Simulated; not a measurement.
Computed results, one entry a study.

Phonon-limited resistivity of Li (Im-3m). It takes space group Im-3m (No. 229, cubic). The conventional cell has a = 3.434 Å, b = 3.434 Å, c = 3.434 Å, α = 90.00°, β = 90.00°, γ = 90.00°. Li has 8 Li at 2.97 Å nearest. The calculation used DFT PBE, scalar-relativistic, plane waves, PAW, with cutoff 420 eV, 16×16×16 k-mesh, Methfessel-Paxton occupations, smearing width 0.2 eV, 24×24×24 scattering mesh, 4×4×4 q-mesh in one of its runs. The run is PBE, q 4×4×4, k 16×16×16, scattering 24×24×24, the coupling constant λ is 0.474 and the log mean phonon energy ħω_log is 14.0 meV. The states at the Fermi level are 0.236 states/eV/spin/cell. The Drude plasma energy is 6.70 eV. The Hall coefficient at 300 K is -14 × 10⁻¹¹ m³/C, the change between its two finest scattering meshes is λ 13 %, resistivity at 300 K 3 % and the time of that run is 2 min. It took 10 runs, 3.7 min in all on 4 threads of Arm Neoverse V1, shared host (the runs of this entry). On the last rung that gave a resistivity at the base settings (q 4×4×4, k 16×16×16, scattering 24×24×24), Li (Im-3m) has λ = 0.47 and a phonon-limited resistivity of 11.2 μΩ cm at 300 K. In doubt: the program doubts the meshes or the phonons of the coupling sums (in some of the runs), which bears on λ, Tc and transport values. The program's warnings: vibrations at or below zero. Rows over the melting point describe no crystal. The imaginary mode of the coarsest meshes is gone at the same wavevector on the finer ones. In the run quoted no mode is imaginary at the wavevectors of the 4×4×4 mesh; another run of the session found or stopped at an imaginary mode. In the plain interpolation 0.13 % of the modes are imaginary. Only scattering by harmonic phonons counts; impurities, grain boundaries and thermal expansion are left out.

```xyz
1
Lattice="-1.7171 1.7171 1.7171 1.7171 -1.7171 1.7171 1.7171 1.7171 -1.7171" Properties=species:S:1:pos:R:3 pbc="T T T"
Li    0.0000    0.0000    0.0000
```

[Logs are printed without paths, hosts, clocks, repeated set-up lines and the standing remarks that a program may print on its own settings, such as how far it seeks lower states.]

[Hosts, paths, dates, database ids (printed as entryN), source tags and the programs' standing remarks are cut or masked in the printed files.]
